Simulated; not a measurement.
# RbBr (Pm-3m): converging a phonon calculation

How do the frequencies of RbBr (Pm-3m) move with q mesh, k mesh and cutoff?

Calculated with an electronic-structure code; DFT LDA, scalar-relativistic, plane waves, PAW; PAW set soft_1.

**1. Set-up**

The structure is cubic, space group Pm-3m (No. 221). Conventional cell: a = 3.968 Å, b = 3.968 Å, c = 3.968 Å, α = 90.00°, β = 90.00°, γ = 90.00°. Nearest to Rb lie 8 Br at 3.44 Å. Nearest to Br lie 8 Rb at 3.44 Å. Farther neighbours and most contacts between anions are not listed.

**2. Tight relaxation**

Phonons need a cell at rest on their own settings, so the relaxation is repeated with tight tolerances on forces and stress, using the mesh and the filling of the phonon run that follows.

input.yaml reads:

```yaml
crystal:
  lattice:
    - [3.9678063062, 0.0, 0.0]
    - [0.0, 3.9678063062, 0.0]
    - [0.0, 0.0, 3.9678063062]
  atoms:
    - { symbol: Rb, position: [0.0, 0.0, 0.0] }
    - { symbol: Br, position: [0.5, 0.5, 0.5] }
kpoints:
  mp_grid: { grid: [8, 8, 8] }
hamiltonian:
  xc: lda
  pseudopotentials: { kind: paw, paw: { folder: soft_1 }, xc_functional: pbe }
scf:
  occupations: { method: fixed }
output:
  forces: true
  stress: true
  eigenvalues: true
relax:
  adjacent_minimum: "off"
  f_tol: 0.001
  max_steps: 60
  cell: { stress_tol: 0.01 }
```

The run is started by

```
$ dft run input.yaml --threads 4 --pin off --max-ram 10240MiB --backend cpu --events-out ev --progress --plain --runs-dir out
```

Numbers of over 12 decimals in the logs are rounded to 6 here.

The program printed:

```text
Engine: dft, aarch64-unknown-linux-gnu
Pseudopotentials: kind: paw
Pseudopotential: Rb, paw, valence charge 9, recommended cutoff 420 eV (normal), soft_1/Rb.paw
Pseudopotential: Br, paw, valence charge 7, recommended cutoff 420 eV (normal), soft_1/Br.paw
Functional definition: SPW92
  exchange = slater_x
  correlation = pw_c
Crystal: 2 atoms, lattice volume = 62.467 Å³
[...]
--- Relaxed structure (1 steps of the walk, 1 accepted, 1 SCFs on fresh bases) ---
  F+E_penalty+E_count = -5868.15273446 eV   max|allowed force component| = 1.775e-30 eV/Å   (the final SCF, on the basis selected at the relaxed cell)
  cell:  # Å, volume = 62.4671 Å³
    - [3.9678063062, 0.0, 0.0]
    - [0.0, 3.9678063062, 0.0]
    - [0.0, 0.0, 3.9678063062]
  atoms:
    - { symbol: Rb, position: [0.0, 0.0, 0.0] }
    - { symbol: Br, position: [0.5, 0.5, 0.5] }
[key lines of the parts left out:]
SCF converged after 5 iterations
Free energy (F): -5868.152734 eV
Fermi energy:    3.515085 eV
P = ⅓ Tr σ = -0.0056 GPa (-0.056 kbar)
```

Wall time 1.2 s (4 threads of Arm Neoverse V1, shared host); peak memory 0.33 GiB.

Little changed from the start: no atom moved by 0.005 Å and no cell edge by 0.1 %.

Numbers from this step:

- pressure: -0.005640 GPa
- gap on the k-mesh: 4.111 eV
- volume per atom: 31.23 Å³
- direct gap on mesh: 4.265 eV

The forces vanish by symmetry and the pressure is -0.006 GPa, within the tolerances set. The cell now holds 31.23 Å³/atom.

**3. Response at finite wavevector**

Stability and thermal properties need the whole zone. Linear response on a 4×4×4 q mesh gives force constants as far as a supercell of that size would, and the tensors from the zone-centre run are typed in so that the long-range dipole term is interpolated apart.

input.yaml, the sections that differ from step 2:

```yaml
output:
  eigenvalues: true
phonons:
  method: dfpt
  qmesh: [4, 4, 4]
  temperatures: { t_max: 1000, t_step: 50 }
  qpath:
    path:
      - [[0.0, 0.0, 0.0], [0.0, 0.5, 0.0], [0.5, 0.5, 0.0], [0.0, 0.0, 0.0], [0.5, 0.5, 0.5], [0.0, 0.5, 0.0]]
      - [[0.5, 0.5, 0.5], [0.5, 0.5, 0.0]]
    npoints: 10
  non_analytic_term:
    high_frequency_dielectric_tensor: [[3.1666, 0.0, 0.0], [0.0, 3.1666, 0.0], [0.0, 0.0, 3.1666]]
    born_effective_charges:
      - { species: Rb, tensor: [[1.2285, 0.0, 0.0], [0.0, 1.2285, 0.0], [0.0, 0.0, 1.2285]] }
      - { species: Br, tensor: [[-1.2285, 0.0, 0.0], [0.0, -1.2285, 0.0], [0.0, 0.0, -1.2285]] }
    source: "zone-centre run at this cell"
# crystal, kpoints, hamiltonian, scf: as in step 2
# relax: removed
```

The program printed:

```text
[...]
Crystal: 2 atoms, lattice volume = 62.467 Å³
Basis set: ecut = 420 eV, 1213 PW (Γ), exchange–correlation on 54×54×54 points (8 copies of the dense FFT grid, shifted against one another)
Bands: 12, of which v1, the nominal top of the filled ones, is band 8 counted from 1 (7 counted from 0)
Symmetry: 48 space group operations
k-points: 35 of 512
[...]
SCF iter   1: F=—  HF=-5868.726556 eV  |F-HF|=—  |Δ(HF+E_count)|=         —  Δρ=3.30e-2  dr2=1.36e0  ethr=3.10e-3  ⟨swp⟩=6.2  Hψ=2376  notcnv=0  defer=48
[...]
SCF iter   9: F=-5868.152734 eV  HF=-5868.152734 eV  |F-HF|=1.82e-12  |Δ(HF+E_count)|=  1.09e-11  Δρ=1.87e-8  dr2=8.75e-14  ethr=1.00e-12  ⟨swp⟩=8.7  Hψ=2729  notcnv=0
SCF 1 converged in 9 iterations: F = -5868.152734 eV  dr2 = 8.75e-14
[...]
NSCF: frozen V_eff on 35 k-points
[...]
DFPT response loops at q = (0, 0, 0) (fractional): preconditioner auto → none (the input reference at scf.mixing.eps_inf says where Resta's filter doesn't serve); β = 0.50; Broyden in place of MSR1
[...]
SCF converged after 9 iterations
Free energy (F): -5868.152734 eV
[...]
Internal energy: -5868.152734 eV  (E = F + TS)
E sigma→0 (E₀):  -5868.152734 eV
Fermi energy:    3.515085 eV
[...]
--- Band table (eV; the first three rows and the last of 35) ---
  k-point 0: bands = [... 4 lower, -5.3295, 3.3604, 3.3604, 3.3604, 7.6259, 8.6648, 8.6648, 13.6534]
  k-point 1: bands = [... 4 lower, -5.3181, 2.9586, 3.3396, 3.3396, 8.0855, 8.7947, 9.1004, 13.5533]
  k-point 2: bands = [... 4 lower, -5.2902, 2.2041, 3.2877, 3.2877, 9.0735, 9.1731, 10.1916, 13.4297]
  k-point 34: bands = [... 4 lower, -5.6567, 1.8131, 1.8131, 1.8131, 11.9045, 11.9045, 11.9045, 13.3002]
--- Phonons (Γ-DFPT): 2 representative perturbations + reference (Σ response iterations 6) ---
  ASR residual: 2.939e-5 → 0.000e0 eV/Å²; symmetrization residual: 4.665e-6 eV/Å²
  ASR residual per site (eV/Å²): 2.94e-5 5.38e-6
  Γ frequencies (cm⁻¹): 0.00 0.00 0.00 88.58 88.58 88.58
--- Phonons (arbitrary-q DFPT): 10 irreducible q on the 4×4×4 mesh ---
  q = [0.0000, 0.0000, 0.0000] (star 1, of the zone-centre solve; hermiticity 7.83e-6, symmetrization 3.78e-13): -0.00 0.00 0.00 88.58 88.58 88.58
  q = [0.0000, 0.0000, 0.2500] (star 6, 4 solved perturbations in 640 linear systems a pass and spin channel, the states on 200 of 512 k-point pairs; hermiticity 3.33e-6, symmetrization 4.62e-14): 32.56 32.56 62.10 81.40 81.40 124.81
[...]
q = [0.0000, 0.2500, -0.5000] (star 12, 6 solved perturbations on 200 of 512 k-point pairs; hermiticity 6.03e-6, symmetrization 2.64e-14): 55.65 61.96 65.66 74.13 98.13 102.61
[...]
sum rule: each row above includes the acoustic sum rule's correction from the zone centre's row sums; it moved no ω² by more than (0.31 cm⁻¹)²
  mesh force constants: q→R imaginary residual 1.91e-18; ASR residual 2.939e-5 → 0.000e0 eV/Å²; symmetrization residual 2.665e-15 eV/Å²
  interpolated dispersion: 63 rows × 6 modes
  density of states and harmonic sums: on the 16×16×16 q-mesh, interpolated from the force constants of a 4×4×4 supercell (with the dipole–dipole term of supplied tensors)
  largest difference from the sums on the solved wave vectors: F 1.40e-2 eV, S 1.80e-5 and C_V 3.97e-6 eV/K
  zero-point energy: 0.028390 eV/cell   skipped modes (ω ≤ 0): 3   left out of the sums: 1.22e-4 of the cell's modes: C_V's classical limit lies that fraction below 3 k_B per atom; for a crystal, a wire or a layer, F and S can be off by more, and a phonons.interpolated_qmesh denser along its periods is the remedy for the sampling
```

Run time: 91 s. Hardware: 4 threads; peak memory 0.81 GiB; 6 min of CPU time.

This step gave:

```yaml
sum_rule_residual_before_enforcement: 2.94e-5 eV/Å²
lowest_frequency_on_the_path: 0 cm⁻¹
point_group: m-3m
highest_frequency_on_the_path_or_at_a_solved_wavevector: 130.1 cm⁻¹
mean_frequency: 76.3 cm⁻¹
debye_temperature_second_moment: 147 K
logarithmic_mean_frequency: 73.1 cm⁻¹
highest_optical_mode_at_the_zone_centre_no_lo_to_term: 88.58 cm⁻¹
lowest_optical_zone_centre_mode: 88.58 cm⁻¹
lowest_mode_on_the_q_mesh_acoustic_modes_at_gamma_apart: 32.56 cm⁻¹
zero_point_energy_per_atom: 14.2 meV
heat_capacity_at_300_k: 24.64 J/(mol atoms K)
vibrational_entropy_at_300_k: 51.22 J/(mol atoms K)
```

Frequencies (cm⁻¹) solved at each irreducible wavevector; negative means imaginary. Frequencies by wavevector, by row:

| q in reciprocal lattice units | star | mode 1 | mode 2 | mode 3 | mode 4 | mode 5 | mode 6 |
| --- | --- | --- | --- | --- | --- | --- | --- |
| 0 0 0 | 1 | 0 | 0 | 0 | 88.6 | 88.6 | 88.6 |
| 0 0 0.25 | 6 | 32.6 | 32.6 | 62.1 | 81.4 | 81.4 | 124.8 |
| 0 0 -0.5 | 3 | 57.6 | 57.6 | 64.8 | 64.8 | 103.8 | 104.6 |
| 0 0.25 0.25 | 12 | 40.9 | 48.4 | 75.1 | 77 | 97.3 | 104 |
| 0 0.25 -0.5 | 12 | 55.6 | 62 | 65.7 | 74.1 | 98.1 | 102.6 |
| 0 -0.5 -0.5 | 3 | 53.6 | 58.8 | 64.8 | 64.8 | 104.9 | 104.9 |
| 0.25 0.25 0.25 | 8 | 56.6 | 56.6 | 79.9 | 91.2 | 91.5 | 91.5 |
| 0.25 0.25 -0.5 | 12 | 64.2 | 69.5 | 71 | 80.7 | 93.8 | 99.7 |
| 0.25 -0.5 -0.5 | 6 | 68.5 | 70.7 | 70.7 | 79.5 | 100.1 | 100.1 |
| -0.5 -0.5 -0.5 | 1 | 79.7 | 79.7 | 79.7 | 92 | 92 | 92 |

Interpolated from a 4×4×4 q mesh, with the LO-TO term (at Γ the limit along the path; where Γ stands inside the path, tables give the limit on arrival). The phonon branches at the labelled points (cm⁻¹):

| point | branch 1 | branch 2 | branch 3 | branch 4 | branch 5 | branch 6 |
| --- | --- | --- | --- | --- | --- | --- |
| Γ | 0 | 0 | 0 | 89 | 89 | 130 |
| halfway | 33 | 33 | 62 | 81 | 81 | 125 |
| X | 58 | 58 | 65 | 65 | 104 | 105 |
| halfway | 56 | 62 | 66 | 74 | 98 | 103 |
| M | 54 | 59 | 65 | 65 | 105 | 105 |
| halfway | 41 | 48 | 75 | 77 | 97 | 104 |
| Γ | 0 | 0 | 0 | 89 | 89 | 130 |
| halfway | 57 | 57 | 80 | 91 | 92 | 92 |
| R | 80 | 80 | 80 | 92 | 92 | 92 |
| halfway | 64 | 70 | 71 | 81 | 94 | 100 |
| X | 58 | 58 | 65 | 65 | 104 | 105 |
| jump to R | 80 | 80 | 80 | 92 | 92 | 92 |
| halfway | 68 | 71 | 71 | 80 | 100 | 100 |
| M | 54 | 59 | 65 | 65 | 105 | 105 |

The phonon branches as a text plot (rows in cm⁻¹):

```
    127 |****                   ****
    122 |    *                 *    *
    117 |     *
    111 |      *              *      **
    106 |       ***  *****   *                         ***    ***
    100 |      *  ****   ****          *           ******   **
     95 |                 ******         *****  *******   **
     89 |**                     ***********   *****       **
     84 |  ** *           ***  **                  *        *
     79 |    *               **         ***  *****  **    *  *
     73 |    **   ***    *   *         *   **    ******    ***
     68 |      * *  *** * ***                     *******    ***
     62 |   *   ****** ***    *          **         **** *    ***
     57 |      ********** ***        ** *              ***     **
     51 |             *****    *
     46 |     *            ***         *
     41 |  * *               **     *
     35 |   *                 * *    **
     30 |                      *
     24 | *                    **   *
     19 |  *                    ** *
     14 |**                      * *
      8 |*                       *
      3 |                         *
         Γ      X      M          Γ            R        X|R     M
```

Symmetry leaves 10 wavevectors to solve. The lowest mode among them, the acoustic zeros apart, lies at q = (0, 0, 0.25) and is real, 32.6 cm⁻¹.

**4. Another q mesh, q mesh 2×2×2**

The q mesh is changed to 2×2×2, to see how far the force constants must reach.

input.yaml, as its differences from that of step 3:

```diff
@@ -19,3 +19,3 @@
   method: dfpt
-  qmesh: [4, 4, 4]
+  qmesh: [2, 2, 2]
   temperatures: { t_max: 1000, t_step: 50 }
```

The program printed:

```text
[...]
Crystal: 2 atoms, lattice volume = 62.467 Å³
Basis set: ecut = 420 eV, 1213 PW (Γ), exchange–correlation on 54×54×54 points (8 copies of the dense FFT grid, shifted against one another)
Bands: 12, of which v1, the nominal top of the filled ones, is band 8 counted from 1 (7 counted from 0)
Symmetry: 48 space group operations
k-points: 35 of 512
[...]
SCF iter   1: F=—  HF=-5868.726556 eV  |F-HF|=—  |Δ(HF+E_count)|=         —  Δρ=3.30e-2  dr2=1.36e0  ethr=3.10e-3  ⟨swp⟩=6.2  Hψ=2376  notcnv=0  defer=48
[...]
SCF iter   9: F=-5868.152734 eV  HF=-5868.152734 eV  |F-HF|=1.82e-12  |Δ(HF+E_count)|=  1.09e-11  Δρ=1.87e-8  dr2=8.75e-14  ethr=1.00e-12  ⟨swp⟩=8.7  Hψ=2729  notcnv=0
SCF 1 converged in 9 iterations: F = -5868.152734 eV  dr2 = 8.75e-14
[...]
SCF converged after 9 iterations
Free energy (F): -5868.152734 eV
[...]
Internal energy: -5868.152734 eV  (E = F + TS)
E sigma→0 (E₀):  -5868.152734 eV
Fermi energy:    3.515085 eV
[...]
--- Band table (eV; the first three rows and the last of 35) ---
  k-point 0: bands = [... 4 lower, -5.3295, 3.3604, 3.3604, 3.3604, 7.6259, 8.6648, 8.6648, 13.6534]
  k-point 1: bands = [... 4 lower, -5.3181, 2.9586, 3.3396, 3.3396, 8.0855, 8.7947, 9.1004, 13.5533]
  k-point 2: bands = [... 4 lower, -5.2902, 2.2041, 3.2877, 3.2877, 9.0735, 9.1731, 10.1916, 13.4297]
  k-point 34: bands = [... 4 lower, -5.6567, 1.8131, 1.8131, 1.8131, 11.9045, 11.9045, 11.9045, 13.3002]
[...]
ASR residual: 2.939e-5 → 0.000e0 eV/Å²; symmetrization residual: 4.665e-6 eV/Å²
  ASR residual per site (eV/Å²): 2.94e-5 5.38e-6
  Γ frequencies (cm⁻¹): 0.00 0.00 0.00 88.58 88.58 88.58
--- Phonons (arbitrary-q DFPT): 4 irreducible q on the 2×2×2 mesh ---
[...]
interpolated dispersion: 63 rows × 6 modes
[...]
```

Elapsed: 19 s, on 4 threads; peak memory 0.56 GiB; 72 s of CPU time.

This step gave:

* mean frequency: 75.9 cm⁻¹
* Debye temperature (second moment): 146 K
* logarithmic mean frequency: 72.5 cm⁻¹
* lowest mode on the q mesh (acoustic modes at Γ apart): 53.63 cm⁻¹
* zero-point energy per atom: 14.11 meV
* heat capacity at 300 K: 24.65 J/(mol atoms K)
* vibrational entropy at 300 K: 51.43 J/(mol atoms K)

Frequencies (cm⁻¹) solved at each irreducible wavevector; negative means imaginary. Frequencies by wavevector, by row:

| q in reciprocal lattice units | star | mode 1 | mode 2 | mode 3 | mode 4 | mode 5 | mode 6 |
| --- | --- | --- | --- | --- | --- | --- | --- |
| 0 0 0 | 1 | 0 | 0 | 0 | 88.6 | 88.6 | 88.6 |
| 0 0 -0.5 | 3 | 57.6 | 57.6 | 64.8 | 64.8 | 103.8 | 104.6 |
| 0 -0.5 -0.5 | 3 | 53.6 | 58.8 | 64.8 | 64.8 | 104.9 | 104.9 |
| -0.5 -0.5 -0.5 | 1 | 79.7 | 79.7 | 79.7 | 92 | 92 | 92 |

Interpolated from a 2×2×2 q mesh, rough between the solved points, with the LO-TO term (at Γ the limit along the path; where Γ stands inside the path, tables give the limit on arrival). Phonon branches along the path, in cm⁻¹:

| point | branch 1 | branch 2 | branch 3 | branch 4 | branch 5 | branch 6 |
| --- | --- | --- | --- | --- | --- | --- |
| Γ | 0 | 0 | 0 | 89 | 89 | 130 |
| halfway | 32 | 32 | 61 | 82 | 82 | 125 |
| X | 58 | 58 | 65 | 65 | 104 | 105 |
| halfway | 56 | 62 | 66 | 72 | 99 | 102 |
| M | 54 | 59 | 65 | 65 | 105 | 105 |
| halfway | 41 | 46 | 75 | 76 | 98 | 104 |
| Γ | 0 | 0 | 0 | 89 | 89 | 130 |
| halfway | 53 | 53 | 82 | 91 | 91 | 91 |
| R | 80 | 80 | 80 | 92 | 92 | 92 |
| halfway | 65 | 68 | 70 | 77 | 96 | 100 |
| X | 58 | 58 | 65 | 65 | 104 | 105 |
| jump to R | 80 | 80 | 80 | 92 | 92 | 92 |
| halfway | 68 | 70 | 70 | 77 | 100 | 100 |
| M | 54 | 59 | 65 | 65 | 105 | 105 |

The phonon branches as a text plot (rows in cm⁻¹):

```
    127 |****                   ****
    122 |    *                 *    *
    117 |     *
    111 |      *              *      **
    106 |       **    ****   *                          **    ***
    100 |         ****   *****         *          *******   **
     95 |      *          *** **         *****  ******    **
     89 |**                     ******************        *
     84 |  **             ***  **       *         *        **
     79 |    **              **          **  ***** **     *  *
     73 |    **    **    *   *         *   **    *** *     **
     68 |      * ** *** * ***              *      *******    ***
     62 |   *   ****** ***    *          **         **** *    ***
     57 |      ********** *          **                ***     **
     51 |             *******  *        *
     46 |     *            ***         *
     41 |    *               **     *
     35 |  *                  * *    **
     30 |   *                  *
     24 | *                    *    *
     19 |  *                    ** *
     14 |**                        *
      8 |*                       *
      3 |                         *
         Γ      X      M          Γ            R        X|R     M
```

The mean frequency is 75.9 cm⁻¹, -0.4 cm⁻¹ against the base run.

On this path the spectrum ends at 130 cm⁻¹ (at Γ). No branch goes imaginary on this path.

**5. Another q mesh, k-mesh 9×9×9, q mesh 3×3×3**

The q mesh is changed to 3×3×3, to see how far the force constants must reach; the k mesh is 9×9×9, against 8×8×8 in the base run, so that the q mesh divides it.

input.yaml, as its differences from that of step 4:

```diff
@@ -9,3 +9,3 @@
 kpoints:
-  mp_grid: { grid: [8, 8, 8] }
+  mp_grid: { grid: [9, 9, 9] }
 hamiltonian:
@@ -19,3 +19,3 @@
   method: dfpt
-  qmesh: [2, 2, 2]
+  qmesh: [3, 3, 3]
   temperatures: { t_max: 1000, t_step: 50 }
```

The program printed:

```text
[...]
Crystal: 2 atoms, lattice volume = 62.467 Å³
Basis set: ecut = 420 eV, 1213 PW (Γ), exchange–correlation on 54×54×54 points (8 copies of the dense FFT grid, shifted against one another)
Bands: 12, of which v1, the nominal top of the filled ones, is band 8 counted from 1 (7 counted from 0)
Symmetry: 48 space group operations
k-points: 35 of 729
[...]
k-point 34: bands = [... 4 lower, -5.6496, 1.8615, 1.8615, 1.9187, 11.4700, 11.7864, 11.7864, 13.2349]
[...]
ASR residual: 3.451e-5 → 0.000e0 eV/Å²; symmetrization residual: 2.321e-6 eV/Å²
  ASR residual per site (eV/Å²): 3.45e-5 1.10e-5
  Γ frequencies (cm⁻¹): 0.00 0.00 0.00 88.58 88.58 88.58
--- Phonons (arbitrary-q DFPT): 4 irreducible q on the 3×3×3 mesh ---
[...]
interpolated dispersion: 63 rows × 6 modes
[...]
[key lines of the parts left out:]
SCF converged after 9 iterations
Free energy (F): -5868.152737 eV
Fermi energy:    3.495545 eV
```

Run time: 44 s. Hardware: 4 threads; peak memory 0.89 GiB.

The mean frequency is 76.3 cm⁻¹, +0.0 cm⁻¹ against the base run, whose k mesh differs too.

(Continued in part 2 of 4.)

[Logs are printed without paths, hosts, clocks, repeated set-up lines and the standing remarks that a program may print on its own settings, such as how far it seeks lower states.]

[Hosts, paths, dates, database ids (printed as entryN), source tags and the programs' standing remarks are cut or masked in the printed files.]
